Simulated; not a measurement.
# V_O-H in CaO (Fm-3m), charge 0, part 2 of 2

Aim: the structure, spin and electronic states of V_O-H in CaO (Fm-3m) with charge 0. The model is a cell of 54 host atoms with 1 O taken out and 1 H put in.

Plane-wave PAW DFT, r2SCAN; relaxation and single points of a defect supercell.

So far: The starting structure; Relaxation, r2SCAN.

**2. Relaxation, r2SCAN (continued)**

Level of this step: plane-wave PAW DFT, r2SCAN; relaxation of all atoms of a defect supercell; PAW set soft_1.

Relaxation path:

| step | energy less that of the first step (eV) | largest force component (eV/Å) |
| --- | --- | --- |
| 1 | 0.0000 | 4.8890 |
| 2 | -1.1918 | 1.0362 |
| 3 | -1.5149 | 0.4968 |
| 4 | -1.6748 | 0.3104 |
| 5 | -1.7970 | 0.0611 |
| 6 | -1.7946 | 0.1091 |
| 7 | -1.8018 | 0.0183 |

Relaxation step 6 was tried and not accepted.

The atoms that moved most (Å, from the sites as typed, ahead of the random displacement, the mean shift of all atoms taken out):

| atom | dx | dy | dz | length |
| --- | --- | --- | --- | --- |
| H54 | -0.003 | -0.687 | 0.001 | 0.687 |
| Ca46 | 0.005 | 0.107 | 0.004 | 0.107 |
| Ca34 | 0.093 | 0.018 | 0.005 | 0.094 |
| Ca50 | 0.005 | 0.018 | 0.091 | 0.093 |
| Ca28 | -0.005 | 0.008 | -0.090 | 0.091 |
| Ca44 | -0.090 | 0.007 | -0.005 | 0.090 |
| Ca32 | -0.003 | -0.081 | -0.003 | 0.081 |
| O16 | -0.019 | 0.033 | 0.000 | 0.038 |

The largest force component ends at 0.0183 eV/Å, within the tolerance of 0.02 eV/Å. The energy fell by 1.80 eV, counted from the randomly displaced start.

Neighbours of the ideal centre at the end:

| atom | distance (Å) |
| --- | --- |
| H54 | 0.023 |
| Ca32 | 2.471 |
| Ca34 | 2.486 |
| Ca28 | 2.487 |
| Ca50 | 2.489 |
| Ca44 | 2.492 |
| Ca46 | 2.512 |
| O16 | 3.346 |
| O31 | 3.350 |
| O12 | 3.359 |
| O10 | 3.360 |
| O26 | 3.365 |
| O43 | 3.367 |
| O33 | 3.370 |
| O24 | 3.378 |
| O22 | 3.379 |

Neighbours of the added atoms: H54: Ca44 2.48, Ca50 2.49, Ca28 2.49 Å.

**3. Single point**

Defect states can disperse in a cell of this size, so the energy is taken again at a 2×2×2 shifted mesh, on the relaxed structure. This run also reports how far each state near the gap is spread, and the spin density at the nuclei.

The sampling is now a 2×2×2 shifted mesh.

q0_M1.point/input.yaml

```yaml
crystal:
  checkpoint: "../q0_M1.relax.run"
  host: checkpoint
basis:
  ecutwfc: 500
  xc_grid: 2
hamiltonian:
  xc: r2scan
  pseudopotentials: { kind: paw, paw: { folder: soft_1 } }
kpoints:
  mp_grid: { grid: [2, 2, 2], shift: [0.5, 0.5, 0.5] }
magnetization:
  spin_polarized: true
  initial_magnetization: 1
  spin_locking: { lock_magnetization: hard }
scf:
  occupations: { method: fermi_dirac, width: 0.01 }
  max_iter: 100
output:
  forces: true
  eigenvalues: true
  charged_corrections:
    epsilon: 3.85
    static_epsilon: 16.67
    defect_position: [0.5, 0.5, 0.5]
  eigenstates: { localisation: true }
  populations: true
  efg: {}
checkpoint:
  read: "../q0_M1.relax.run"
  write: "../q0_M1.point.run"
  compress: false
  write_wavefunctions: false
  write_every: 100000
```

Launch:

```
$ dft run input.yaml --threads 4 --pin off --max-ram 15073MiB --backend cpu --events-out ev --progress --plain --runs-dir out
```

Numbers of over 12 decimals in the logs are rounded to 6 here.

The log of the run:

```text
[...]
crystal.checkpoint: the structure is that of <dir>, a `relax` run, at its step 7: its result, under r2scan at a charge of 0 e; 54 atoms read, 0 with a starting moment; crystal.structure_sha256 for this input is
[...]
Crystal: 54 atoms, lattice volume = 744.345 Å³
Basis set: ecut = 500 eV, 18883 PW (Γ), exchange–correlation on 150×150×150 points (8 copies of the dense FFT grid, shifted against one another)
Bands: 268, of which v1, the nominal top of the filled ones, is band 214 counted from 1 (213 counted from 0)
Symmetry: 1 space group operations
[...]
k-points: 4 of 8 (time reversal used)
[...]
Stability of the state it starts from, as read at its close in the collinear treatment: not read, because the mixer in use, unlike msr1, does not test its closes by its own steps (another_mixer); its run was given moments
Starting moments: Σ|m| = 1 μB on 54 of 54 sites; this step starts from the density that it was given
[...]
SCF iter  10: F=-64083.764056 eV  HF=-64083.764056 eV  |F-HF|=5.72e-9  |Δ(HF+E_count)|=   6.56e-9  Δρ=1.02e-6 (↑1.00e-6 ↓1.02e-6)  dr2=1.36e-8  dr2_τ=5.38e-10  dr2_m=9.17e-11  M=1.000 μB ∫|m|=1.129 μB  ethr=9.77e-12  ⟨swp⟩=3.0  Hψ=4210  notcnv=0
SCF 1 converged in 10 iterations: F = -64083.764056 eV  dr2 = 1.36e-8
[...]
this state was not tested for a lower state beside it, because the mixer in use, unlike msr1, does not test its closes by its own steps (another_mixer; see scf.mixing.algorithm and scf.lower_state_search)
SCF converged after 10 iterations
Magnetization: 1.0000 μB (214.0000 up, 213.0000 down)
Absolute magnetization: 1.1305 μB (∫|ρ↑−ρ↓|, with the PAW one-centre terms)
[...]
Per-site moments (μB) at R_I (Å): [(0.017494, 0.990315), (-0.000742052, 0.986329), (0.013949, 0.986556), [... 51 left out ...]
Free energy (F): -64083.764056 eV
[...]
Internal energy: -64083.761859 eV  (E = F + TS)
E sigma→0 (E₀):  -64083.762957 eV
Entropy (-TS):   -0.002197 eV (-0.041 meV/atom)
Fermi energy:    11.888680 (↑ 11.988061, ↓ 9.523363) eV
[...]
--- Forces (eV/Å), atoms counted from 1 ---
  atom   1  Ca     0.00316018    -0.00699914     0.00198020
  atom   2  O     -0.02902398    -0.01114203    -0.02424242
  [... 9 atoms left out ...]
  atom  12  O     -0.00763823    -0.00547290     0.01164845
  [... 3 atoms left out ...]
  atom  16  O     -0.01395489     0.00554072     0.00012055
  [... 11 atoms left out ...]
  atom  28  Ca     0.03850147     0.04646743    -0.06276905
  [... 2 atoms left out ...]
  atom  31  O      0.00256657     0.00742134    -0.01520526
  atom  32  Ca     0.02698374    -0.04107486     0.02645012
  [... 1 atom left out ...]
  atom  34  Ca     0.04199136    -0.03388980    -0.03726147
  [... 9 atoms left out ...]
  atom  44  Ca    -0.06880489     0.05018399     0.04076191
  [... 1 atom left out ...]
  atom  46  Ca    -0.04011064     0.04435906    -0.03849175
  [... 3 atoms left out ...]
  atom  50  Ca    -0.03938425    -0.03539991     0.05558154
  [... 3 atoms left out ...]
  atom  54  H      0.00582469    -0.00499846    -0.00358767
  max |Σ_I F_I| component: 5.02e-2 eV/Å
--- PAW observables at the nuclei: V_zz in 10²¹ V/m², potentials from the cell's mean, atoms counted from 1 ---
  [... 22 lines on atoms farther from the defect left out ...]
  atom  12  O  V_zz =    +0.527170   η = 0.4232   by run symmetry: allowed
            electrostatic potential = -624.662325 V   contact ρ = 2155.204274 e/Å³   contact ρ_s (e/Å³): all electrons -0.010433, valence -0.015083
  [... 6 lines on atoms farther from the defect left out ...]
  atom  16  O  V_zz =    +0.516703   η = 0.4297   by run symmetry: allowed
[...]
atom  28  Ca V_zz =    +2.717394   η = 0.0113   by run symmetry: allowed
[...]
atom  31  O  V_zz =    +0.518697   η = 0.4357   by run symmetry: allowed
[...]
atom  32  Ca V_zz =    +2.712853   η = 0.0113   by run symmetry: allowed
[...]
atom  34  Ca V_zz =    +2.735987   η = 0.0175   by run symmetry: allowed
[...]
atom  44  Ca V_zz =    +2.695050   η = 0.0132   by run symmetry: allowed
[...]
atom  46  Ca V_zz =    +2.702607   η = 0.0199   by run symmetry: allowed
[...]
atom  50  Ca V_zz =    +2.716559   η = 0.0201   by run symmetry: allowed
[...]
atom  54  H  V_zz =    -0.010505   η = 0.1503   by run symmetry: allowed
[...]
--- Band table (eV; the first three rows and the last of 8) ---
[...]
[... further k-points left out ...]
--- Löwdin populations: 54 sites ---
  site symbol       q [e]    m [muB]
     0     Ca      8.3315     0.0013
     1      O      7.3668    -0.0017
  [... 9 atoms left out ...]
    11      O      7.3652    -0.0018
  [... 3 atoms left out ...]
    15      O      7.3653    -0.0019
  [... 11 atoms left out ...]
    27     Ca      8.3440     0.0025
  [... 2 atoms left out ...]
    30      O      7.3653    -0.0019
    31     Ca      8.3440     0.0025
  [... 1 atom left out ...]
    33     Ca      8.3438     0.0025
  [... 9 atoms left out ...]
    43     Ca      8.3442     0.0025
  [... 1 atom left out ...]
    45     Ca      8.3440     0.0025
  [... 3 atoms left out ...]
    49     Ca      8.3440     0.0025
  [... 3 atoms left out ...]
    53      H      1.6596    -0.0013
  spilling = 0.020452 (of n_electrons = 427.000000)
```

Wall time 3.4 min (4 threads of Arm Neoverse V2, shared host); peak memory 5.2 GiB.

Under r2SCAN at a 2×2×2 shifted mesh the largest force component on this structure is 0.08 eV/Å.

From eigenstates.tsv, first k-point; energies on the run's zero. The participation number counts the atoms that a state is spread over, of 54; bands count from 0.

| spin | band | energy (eV) | occupation | participation | largest share on | share |
| --- | --- | --- | --- | --- | --- | --- |
| down | 207 | 6.982 | 1.00 | 21.0 | O8 | 0.10 |
| down | 208 | 6.983 | 1.00 | 21.0 | O4 | 0.08 |
| down | 209 | 7.006 | 1.00 | 19.6 | O4 | 0.08 |
| down | 210 | 7.122 | 1.00 | 25.6 | O35 | 0.06 |
| down | 211 | 7.243 | 1.00 | 24.0 | O8 | 0.06 |
| down | 212 | 7.243 | 1.00 | 24.0 | O8 | 0.06 |
| down | 213 | 12.028 | 0.00 | 43.6 | Ca1 | 0.04 |
| down | 214 | 12.058 | 0.00 | 46.0 | Ca38 | 0.03 |
| down | 215 | 12.059 | 0.00 | 46.0 | Ca1 | 0.03 |
| down | 216 | 12.501 | 0.00 | 40.2 | H54 | 0.05 |
| down | 217 | 12.512 | 0.00 | 45.0 | Ca38 | 0.03 |
| up | 208 | 6.983 | 1.00 | 21.0 | O4 | 0.08 |
| up | 209 | 7.006 | 1.00 | 19.6 | O4 | 0.08 |
| up | 210 | 7.121 | 1.00 | 25.6 | O35 | 0.06 |
| up | 211 | 7.244 | 1.00 | 24.1 | O8 | 0.06 |
| up | 212 | 7.244 | 1.00 | 24.1 | O8 | 0.06 |
| up | 213 | 11.969 | 0.87 | 43.1 | Ca1 | 0.04 |
| up | 214 | 12.014 | 0.07 | 46.0 | Ca38 | 0.03 |
| up | 215 | 12.015 | 0.06 | 46.0 | Ca1 | 0.03 |
| up | 216 | 12.443 | 0.00 | 39.5 | H54 | 0.05 |
| up | 217 | 12.470 | 0.00 | 45.1 | Ca38 | 0.03 |
| up | 218 | 12.471 | 0.00 | 45.1 | Ca42 | 0.03 |

Löwdin populations of the atoms near the centre, and their excess over far atoms of the same element, which can also hold differences between inequivalent host sites (the log counts sites from 0):

| atom | distance from the centre (Å) | electrons | excess |
| --- | --- | --- | --- |
| H54 | 0.02 | 1.660 | - |
| Ca32 | 2.47 | 8.344 | 0.009 |
| Ca34 | 2.49 | 8.344 | 0.009 |
| Ca28 | 2.49 | 8.344 | 0.009 |
| Ca50 | 2.49 | 8.344 | 0.009 |
| Ca44 | 2.49 | 8.344 | 0.009 |
| Ca46 | 2.51 | 8.344 | 0.009 |
| O16 | 3.35 | 7.365 | 0.000 |

The atoms' spheres hold 0.35 of the 1 μB, none over 0.02 μB.

Isotropic hyperfine couplings from the contact spin densities (Fermi contact term with core polarisation, no dipolar part), the largest:

| atom | isotope | distance from the centre (Å) | contact spin density (e/Å³) | A (MHz) |
| --- | --- | --- | --- | --- |
| H54 | 1H | 0.02 | -0.00722 | -4.8 |
| Ca1 | 43Ca | 7.17 | -0.0383 | 1.7 |
| Ca42 | 43Ca | 5.35 | -0.0335 | 1.5 |
| Ca11 | 43Ca | 5.35 | -0.0333 | 1.5 |
| Ca38 | 43Ca | 5.36 | -0.0333 | 1.5 |
| Ca15 | 43Ca | 5.34 | -0.0332 | 1.5 |
| Ca30 | 43Ca | 5.34 | -0.0331 | 1.5 |
| Ca23 | 43Ca | 5.36 | -0.0330 | 1.5 |
| Ca7 | 43Ca | 5.36 | -0.0326 | 1.5 |
| Ca3 | 43Ca | 5.34 | -0.0326 | 1.5 |

From the caveats of place-levels on the r2SCAN run of this state at a 2×2×2 shifted mesh, each cut to its opening words:

- charge 0 (1 μB): a band-filling correction moves a carrier to the host's band edge, which changes its energy by -0.106 eV
- charge 0 (1 μB): its alignment with the host at atomic sites is doubtful: the cell is too small to show whether the defect's potential has decayed: take a larger one
- charge 0 (1 μB): its moments are held at its close (magnetization.spin_locking), by a field of 0.090 eV a Bohr magneton, and its energy and levels are of the state that this [...]
- charge 0 (1 μB): flagged: stability check not made

**4. Outcome**

| Item | Value |
| --- | --- |
| charge | 0 |
| total moment | 1.00 μB, locked in the input |
| energy gained in the first finished relaxation of this state as set up | 1.80 eV, from the start as set up |
| largest displacement from the places given at the start | 0.69 Å |
| atoms nearest to the centre | H 0.02, Ca 2.47, Ca 2.49, Ca 2.49, Ca 2.49, Ca 2.49, Ca 2.51 Å |
| states at the filling edge | filled in part |

What this shows: At charge 0 the cell relaxes by 1.80 eV from its start (a figure that depends in part on that start) in its first finished relaxation; after the last one (r2SCAN) atoms stand up to 0.69 Å from the places given at the start. place-levels (r2SCAN) holds charge 0 at 1 μB, and puts (+1/0) at 4.23 eV (with band filling) above the valence top, with a gap of 4.20 eV. The energy fell by 1.802 eV from the randomly displaced start; against the sites as typed, H54 ends farthest off, by 0.69 Å, once the mean shift is taken out. Under r2SCAN at a 2×2×2 shifted mesh, some levels at the filling edge are filled in part, under a smearing of 0.01 eV. Under r2SCAN at a 2×2×2 shifted mesh, the place-levels run that reads this state adds a band-filling term of -0.11 eV, which it does where it finds carriers beyond a band edge of the host. Under r2SCAN the spin or a carrier reads as spread out; as far as it is, those hyperfine couplings shrink as the cell grows and aren't those of a centre alone. What this leaves open: r2SCAN makes the gap too small and tends to spread out bound carriers.

[Logs are printed without paths, hosts, clocks, repeated set-up lines and the standing remarks that a program may print on its own settings, such as how far it seeks lower states.]

[Hosts, paths, dates, database ids (printed as entryN), source tags and the programs' standing remarks are cut or masked in the printed files.]

[A defect's name tells the site on which it was built; relaxed atoms can leave that site.]

[For some hosts the program warned that the k-mesh of the response run may be too coarse for force constants and the static dielectric constant; such warnings are not shown here.]
